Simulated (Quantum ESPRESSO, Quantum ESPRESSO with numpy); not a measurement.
## BAs: gap against imposed strain, fitted and tested on a withheld row

System: BAs, 1 B and 1 As in the cell. From the study “BAs under biaxial strain, [001] free”.

Method: DFT PBE, scalar-relativistic, plane waves, PseudoDojo norm-conserving pseudopotentials, table sr-pbe-0.4.1-standard (Quantum ESPRESSO 7.5). Settings shared by all rows: cutoff 84 Ry, 8×8×8 k-mesh. Under compression the gap changes by -128 meV for each per cent of compression (line through 5 points, worst residual 1 meV). Under tension the gap changes by -196 meV for each per cent of tension (line through 5 points, worst residual 2 meV). The strain splits the valence top: the next level lies 72 meV below it at -0.5 % and 69 meV below it at +0.5 %. Without spin–orbit coupling, spacings that are not well above its splitting, and the hole masses, are not those of the real crystal. Semilocal functionals usually give gaps that are too small, and light masses that are too light along with them. Spin–orbit coupling is left out, which can shift and split bands of the heavier elements.

In-plane strain imposed, axis [001] free.

The table, with one value held back:

```tsv
imposed strain	gap (eV)
-0.02	0.9576
-0.015	1.0230
-0.01	1.0876
-0.005	1.1514
0	1.2139
0.005	?
0.01	1.0144
0.015	0.9169
0.02	0.8216
```

**Question.** What gap should the row at imposed strain = 0.005 hold? Fit a suitable law to the other rows.

**Law.** Strain of this kind splits degenerate edges, and another branch bounds the gap on each side of zero, so two straight lines meet in a kink at x = 0, where x is the imposed strain. In symbols, E_g = c0 + c1 min(x, 0) + c2 max(x, 0), with gap in eV.

**Fit.** Least squares on 8 rows gives c0 = 1.21401, c1 = 12.7606 and c2 = -19.7254.

```tsv
imposed strain	computed	fit	computed − fit
-0.02	0.9576	0.95880	-0.00120
-0.015	1.0230	1.02260	0.00040
-0.01	1.0876	1.08640	0.00120
-0.005	1.1514	1.15021	0.00119
0	1.2139	1.21401	-0.00011
0.01	1.0144	1.01676	-0.00236
0.015	0.9169	0.91813	-0.00123
0.02	0.8216	0.81950	0.00210
```

The gap moves by -128 meV for each per cent of compression and by -197 meV for each per cent of tension.

**Prediction.** At imposed strain = 0.005 the law predicts 1.11538 eV. The computed value is 1.1140 eV, 0.00138 below the prediction (0.1 % of it). The row lies between fitted rows, so this is an interpolation. The miss is about equal to the rms residual of the fit, 0.00141.

Wall times in the study that this comes from, which may hold more runs than are used here (Quantum ESPRESSO's pw.x, PBE, BAs, 2 atoms, cutoff 84 Ry), all on 4 MPI ranks of Intel Xeon Platinum 8581C at 2.30GHz (Emerald Rapids), shared host:

| run | k-mesh | dense mesh | runs | wall time |
| --- | --- | --- | --- | --- |
| SCF | 6×6×6 | – | 1 | 2.5 s |
| cell relaxation | 8×8×8 | – | 1 | 12 s |
| SCF | 8×8×8 | – | 20 | 3.7 to 5.7 s each |
| states at fixed density | 12×12×12 | 12×12×12 | 9 | 9 to 9.6 s each |
| bands at fixed density | – | – | 36 | 2.4 to 15 s each |

Each time is that of one step. Some steps read the files of earlier runs, which need not all be listed here.

[Launcher and loader lines and one remark on files are left out of these logs.]

[Logs are printed without paths, hosts, clocks, repeated set-up lines and the standing remarks that a program may print on its own settings, such as how far it seeks lower states.]

[Hosts, paths, dates, database ids (printed as entryN), source tags and the programs' standing remarks are cut or masked in the printed files.]
